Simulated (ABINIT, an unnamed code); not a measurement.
# Quasiparticle gap of YOF (P4/nmm) in ABINIT, part 3 of 3

How does a plane-wave GW calculation on YOF (P4/nmm) run from the first input to the gap?

ABINIT 10.8.3; LDA and many-body steps on it, plane waves. Known limits of the many-body steps: not at the basis limit; no spin-orbit coupling; coarse k mesh.

So far. Step 3 (Bands along the symmetry lines): The gap is 4.823 eV, −0.033 eV from the run before at this level. Step 4 (Empty states on the mesh, 4×4×2 mesh, 288 bands): On this mesh the gap is 4.823 eV.

### Step 5. Screening, 4×4×2 mesh, 262 bands, screening to 217.7 eV

The RPA dielectric matrix is built and inverted for each q.

This step: RPA screening on LDA, plane waves, norm-conserving pseudopotentials.

The input, run.abi:

```
acell 3*1.0 Angstrom
rprim 
  3.832268950000 0.000000000000 0.000000000000
  0.000000000000 3.832268950000 0.000000000000
  0.000000000000 0.000000000000 5.446658780000
ntypat 3
znucl 39 8 9
natom 6
typat 1 1 2 2 3 3
xred 
  0.500000000000 0.000000000000 0.711475520000
  0.000000000000 0.500000000000 0.288524480000
  0.000000000000 0.000000000000 0.500000000000
  0.500000000000 0.500000000000 0.500000000000
  0.500000000000 0.500000000000 0.000000000000
  0.000000000000 0.000000000000 0.000000000000
pp_dirpath "pseudos"
pseudos "Y.upf, O.upf, F.upf"
ecut 36
ngkpt 4 4 2
nshiftk 1
shiftk 0 0 0
kptopt 1
chksymbreak 0
istwfk *1
occopt 1
irdwfk 1
optdriver 3
nband 262
ecuteps 8
inclvkb 2
awtr 1
symchi 1
indata_prefix "in"
outdata_prefix "out"
tmpdata_prefix "tmp"
```

Started as:

```bash
$ OMP_NUM_THREADS=1 mpirun -n 4 abinit run.abi > log
```

Numbers of over 12 decimals in the logs are rounded to 6 here.

The log of the run:

```text
.Version 10.8.3 of ABINIT. v10.8.2 released Aug 2026.

 Symmetries : space group P4/n m m (#129); Bravais tP (primitive tetrag.)
[... echo of the input left out ...]
== DATASET  1 ==================================================================
-   mpi_nproc: 4, omp_nthreads: 1 (-1 if OMP is not activated)

--- !DatasetInfo
iteration_state: {dtset: 1, }
dimensions: {natom: 6, nkpt: 12, mband: 262, nsppol: 1, nspinor: 1, nspden: 1, mpw: 5612, }
cutoff_energies: {ecut:  36.0, pawecutdg:  -1.0, }
electrons: {nelect:   4.80000000E+01, charge:   0.00000000E+00, occopt:   1.00000000E+00, tsmear:   1.00000000E-02, }

 SCREENING: Calculation of the susceptibility and dielectric matrices

 Based on a program developped by R.W. Godby, V. Olevano, G. Onida, and L. Reining.
 Incorporated in ABINIT by V. Olevano, G.-M. Rignanese, and M. Torrent.
.Using double precision arithmetic ; gwpc =  8

[... cell and pseudopotentials left out ...]
--------------------------------------------------------------------------------

 ==== K-mesh for the wavefunctions ====
 Number of points in the irreducible wedge :    12
[... list of points left out ...]
 Together with 16 symmetry operations and time-reversal symmetry
 yields    32 points in the full Brillouin Zone.

 ==== Q-mesh for the screening function ====
 Number of points in the irreducible wedge :    12
[... list of points left out ...]
 Together with 16 symmetry operations and time-reversal symmetry
 yields    32 points in the full Brillouin Zone.

 setmesh: FFT mesh size selected  =    30x   30x   45
          total number of points  =        40500

 vcoul_init : cutoff-mode = AUXILIARY_FUNCTION
 q-points for optical limit:   1
     1)      0.000010    0.000020    0.000030

- screening: taking advantage of time-reversal symmetry
- Maximum band index for partially occupied states nbvw = 24
- Remaining bands to be divided among processors   nbcw = 238
- Number of bands treated by each node ~59

 Number of electrons calculated from density =   48.0000; Expected =   48.0000
 average of density, n =  0.088921
 r_s =    1.3899
 omega_plasma =   28.7645 [eV]

 calculating chi0 at frequencies [eV] :
  1    0.000000E+00    0.000000E+00
  2    0.000000E+00    2.876450E+01

--------------------------------------------------------------------------------
  q-point number  1        q = ( 0.000000, 0.000000, 0.000000) [r.l.u.]
--------------------------------------------------------------------------------
[... chi0 elements left out ...]
 For q-point:  0.000010 0.000020 0.000030
  dielectric constant =   3.2763
  dielectric constant without local fields =   3.6405

  Average fulfillment of the sum rule on Im[epsilon] for q-point    1 :     78.00  [%]
[... wings left out ...]
  q-point number  2        q = ( 0.250000, 0.000000, 0.000000) [r.l.u.]
--------------------------------------------------------------------------------
[... chi0 elements left out ...]
  Average fulfillment of the sum rule on Im[epsilon] for q-point    2 :     84.15  [%]

 [... 10 further q-points ...]
```

This step gave:

```
ε∞ with local fields, on this mesh, along the program's q direction : 3.276
the same without local fields                                       : 3.640
plasma frequency                                                    : 28.76 eV
plane waves in the screening matrix                                 : 585
```

Local fields lower ε∞ by 10 %. On a Γ-centred mesh this coarse the value itself is usually too large, while a short band sum pulls it down.

### Step 6. Self-energy, 4×4×2 mesh, 262 bands, screening to 217.7 eV

The self-energy is evaluated for the states that the input lists, and the levels follow from it, in one-shot runs by the linearised quasiparticle equation.

This step: G0W0 on LDA, plane waves, norm-conserving pseudopotentials.

Edit run.abi of step 5 so:

```diff
@@ -27,8 +27,17 @@
 irdwfk 1
-optdriver 3
+optdriver 4
 nband 262
+gwcalctyp 0
+ecutsigx 36
+symsigma 1
+nkptgw 2
+kptgw 
+  0.2500000000 0.2500000000 0.5000000000
+  0.0000000000 0.0000000000 0.0000000000
+bdgw 
+  23 26
+  23 26
 ecuteps 8
-inclvkb 2
-awtr 1
-symchi 1
+irdscr 1
+ppmodel 1
 indata_prefix "in"
```

The log of the run:

```text
.Version 10.8.3 of ABINIT. v10.8.2 released Aug 2026.

 Symmetries : space group P4/n m m (#129); Bravais tP (primitive tetrag.)
[... echo of the input left out ...]
== DATASET  1 ==================================================================
-   mpi_nproc: 4, omp_nthreads: 1 (-1 if OMP is not activated)

--- !DatasetInfo
iteration_state: {dtset: 1, }
dimensions: {natom: 6, nkpt: 12, mband: 262, nsppol: 1, nspinor: 1, nspden: 1, mpw: 5612, }
cutoff_energies: {ecut:  36.0, pawecutdg:  -1.0, }
electrons: {nelect:   4.80000000E+01, charge:   0.00000000E+00, occopt:   1.00000000E+00, tsmear:   1.00000000E-02, }

 SIGMA: Calculation of the GW corrections

 Based on a program developped by R.W. Godby, V. Olevano, G. Onida, and L. Reining.
 Incorporated in ABINIT by V. Olevano, G.-M. Rignanese, and M. Torrent.
.Using double precision arithmetic ; gwpc =  8

[... cell and pseudopotentials left out ...]
--------------------------------------------------------------------------------

 ==== K-mesh for the wavefunctions ====
 Number of points in the irreducible wedge :    12
[... list of points left out ...]
 Together with 16 symmetry operations and time-reversal symmetry
 yields    32 points in the full Brillouin Zone.

 ==== Q-mesh for screening function ====
 Number of points in the irreducible wedge :    12
[... list of points left out ...]
 Together with 16 symmetry operations and time-reversal symmetry
 yields    32 points in the full Brillouin Zone.

 vcoul_init : cutoff-mode = AUXILIARY_FUNCTION
 q-points for optical limit:   1
     1)      0.000010    0.000020    0.000030
 setmesh: FFT mesh size selected  =    40x   40x   60
          total number of points  =        96000

 Number of electrons calculated from density =   48.0000; Expected =   48.0000
 average of density, n =  0.088921
 r_s =    1.3899
 omega_plasma =   28.7645 [eV]

 === KS Band Gaps ===
  >>>> For spin  1
   Minimum direct gap =   5.0731 [eV], located at k-point      :   0.0000  0.0000  0.0000
   Fundamental gap    =   4.8227 [eV], Top of valence bands at :   0.2500  0.2500  0.5000
                                       Bottom of conduction at :   0.0000  0.0000  0.0000
 SIGMA fundamental parameters:
 PLASMON POLE MODEL  1
 number of plane-waves for SigmaX                 5511
 number of plane-waves for SigmaC and W            585
 number of plane-waves for wavefunctions          5511
 number of bands                                   262
 number of independent spin polarizations            1
 number of spinorial components                      1
 number of k-points in IBZ                          12
 number of q-points in IBZ                          12
 number of symmetry operations                      16
 number of k-points in BZ                           32
 number of q-points in BZ                           32
 number of frequencies for dSigma/dE                 9
 frequency step for dSigma/dE [eV]                0.25
 number of omega for Sigma on real axis              0
 max omega for Sigma on real axis  [eV]           0.00
 zcut for avoiding poles [eV]                     0.10

 EPSILON^-1 parameters (SCR file):
 dimension of the eps^-1 matrix on file            585
 dimension of the eps^-1 matrix used               585
 number of plane-waves for wavefunctions          5511
 number of bands                                   262
 number of q-points in IBZ                          12
 number of frequencies                               2
 number of real frequencies                          1
 number of imag frequencies                          1

 matrix elements of self-energy operator (all in [eV])

 Perturbative Calculation

--- !SelfEnergy_ee
iteration_state: {dtset: 1, }
kpoint     : [   0.250,    0.250,    0.500, ]
spin       : 1
KS_gap     :    5.391
QP_gap     :    7.686
Delta_QP_KS:    2.295
data: !SigmaeeData |
     Band     E0 <VxcDFT>   SigX SigC(E0)      Z dSigC/dE  Sig(E)    E-E0       E
       23   3.641 -18.933 -24.535   4.307   0.792  -0.262 -19.958  -1.026   2.615
       24   5.082 -19.753 -24.953   4.132   0.793  -0.261 -20.600  -0.846   4.235
       25  10.473 -12.622  -6.982  -3.942   0.853  -0.172 -11.173   1.449  11.921
       26  11.124 -13.739  -7.725  -4.119   0.846  -0.182 -12.137   1.602  12.726

--- !SelfEnergy_ee
iteration_state: {dtset: 1, }
kpoint     : [   0.000,    0.000,    0.000, ]
spin       : 1
KS_gap     :    5.073
QP_gap     :    7.047
Delta_QP_KS:    1.973
data: !SigmaeeData |
     Band     E0 <VxcDFT>   SigX SigC(E0)      Z dSigC/dE  Sig(E)    E-E0       E
       23   4.831 -19.284 -24.430   4.065   0.794  -0.260 -20.143  -0.859   3.973
       24   4.831 -19.284 -24.430   4.065   0.794  -0.260 -20.143  -0.859   3.973
       25   9.904 -10.716  -5.706  -3.719   0.863  -0.159  -9.602   1.115  11.019
       26  10.613 -13.462  -7.976  -3.734   0.845  -0.184 -11.982   1.480  12.093

== END DATASET(S) ==============================================================
================================================================================

 -outvars: echo values of variables after computation  --------
           etotal      0.0000000000E+00
            nband         262
             nkpt          12
          spgroup         129
 [... the other variables as echoed above ...]

 Calculation completed.
```

Numbers from this step:

```
G0W0 gap on the points computed              : 6.784 eV
starting gap on the mesh                     : 4.823 eV
k of the valence top                         : 0.25, 0.25, 0.5
k of the conduction bottom                   : 0, 0, 0
Z at the valence top                         : 0.793
Z at the conduction bottom                   : 0.863
least direct G0W0 gap on the computed points : 7.046 eV
```

The gap on the mesh goes from 4.82 eV to 6.78 eV, a correction of +1.96 eV. The start differs from the 4.86 eV found before because the two sample other k points.

Limits: finite bands, cutoff and mesh; no spin-orbit coupling; coarse k mesh. v1 is the top filled band, c1 the lowest empty one. Levels before and after the correction, in eV, zero at the valence-band top of each column:

```
           conduction bottom  valence top
Kohn-Sham               4.82         0.00
     G0W0               6.78         0.00
```

|  | level | energy (eV) |
| --- | --- | --- |
| Kohn-Sham | (0.25 0.25 0.5) v2 | -1.441 |
| Kohn-Sham | (0.25 0.25 0.5) v1 | 0.000 |
| Kohn-Sham | (0.25 0.25 0.5) c1 | 5.391 |
| Kohn-Sham | (0.25 0.25 0.5) c2 | 6.043 |
| Kohn-Sham | Γ v2-v1 | -0.250 |
| Kohn-Sham | Γ c1 | 4.823 |
| Kohn-Sham | Γ c2 | 5.531 |
| G0W0 | (0.25 0.25 0.5) v2 | -1.620 |
| G0W0 | (0.25 0.25 0.5) v1 | 0.000 |
| G0W0 | (0.25 0.25 0.5) c1 | 7.686 |
| G0W0 | (0.25 0.25 0.5) c2 | 8.491 |
| G0W0 | Γ v2-v1 | -0.262 |
| G0W0 | Γ c1 | 6.784 |
| G0W0 | Γ c2 | 7.858 |

### Step 8. Results

```yaml
lda_gap: 4.82 eV, indirect
g0w0_gap_on_the_mesh: 6.78 eV
gw_settings: 4×4×2 mesh, 262 bands, screening to 217.7 eV, Godby-Needs plasmon pole
known_limits: not at the basis limit; no spin-orbit coupling; coarse k mesh
```

**Reading.** G0W0 moves the gap on the mesh from 4.82 eV to 6.78 eV (+1.96 eV), with Z of 0.79 and 0.86 at the edges. Local fields lower the RPA ε∞ on this mesh from 3.64 to 3.28; a Γ-centred mesh this coarse tends to raise both, most where the direct gap is narrow, while a short band sum lowers them. Only 2 of the mesh's irreducible points were corrected, so a valley elsewhere could overtake. Bands and cutoff are finite, so the gap is not at the basis limit. The miss can reach some tenths of an eV and take either sign; the mesh is an error of its own. In the G0W0 run levels were corrected at 2 k points alone, so a gap called «on the mesh» is the least over those, and an edge elsewhere would be missed. The 4×4×2 mesh is coarse for this cell, which bears on the long-range parts of exchange and screening. The many-body steps are scalar-relativistic: spin-orbit coupling is not in them.

[Paths, hosts, dates, memory and timing lines, banners, echoed tables and standing remarks are left out of the program output.]

[Logs are printed without paths, hosts, clocks, repeated set-up lines and the standing remarks that a program may print on its own settings, such as how far it seeks lower states.]

[Runs of the session that timed out or met a known fault of the program may be left out.]

[Hosts, paths, dates, database ids (printed as entryN), source tags and the programs' standing remarks are cut or masked in the printed files.]

[G0W0 gaps are taken among the corrected bands and points alone; a level outside them can change the order at an edge.]

[Where the unnamed code stands beside ABINIT at settings called matched, ABINIT's density can come from a denser mesh and the files from another edition; pairs whose starting gaps differed by over 0.03 eV were left out, so agreement reads better than it is.]
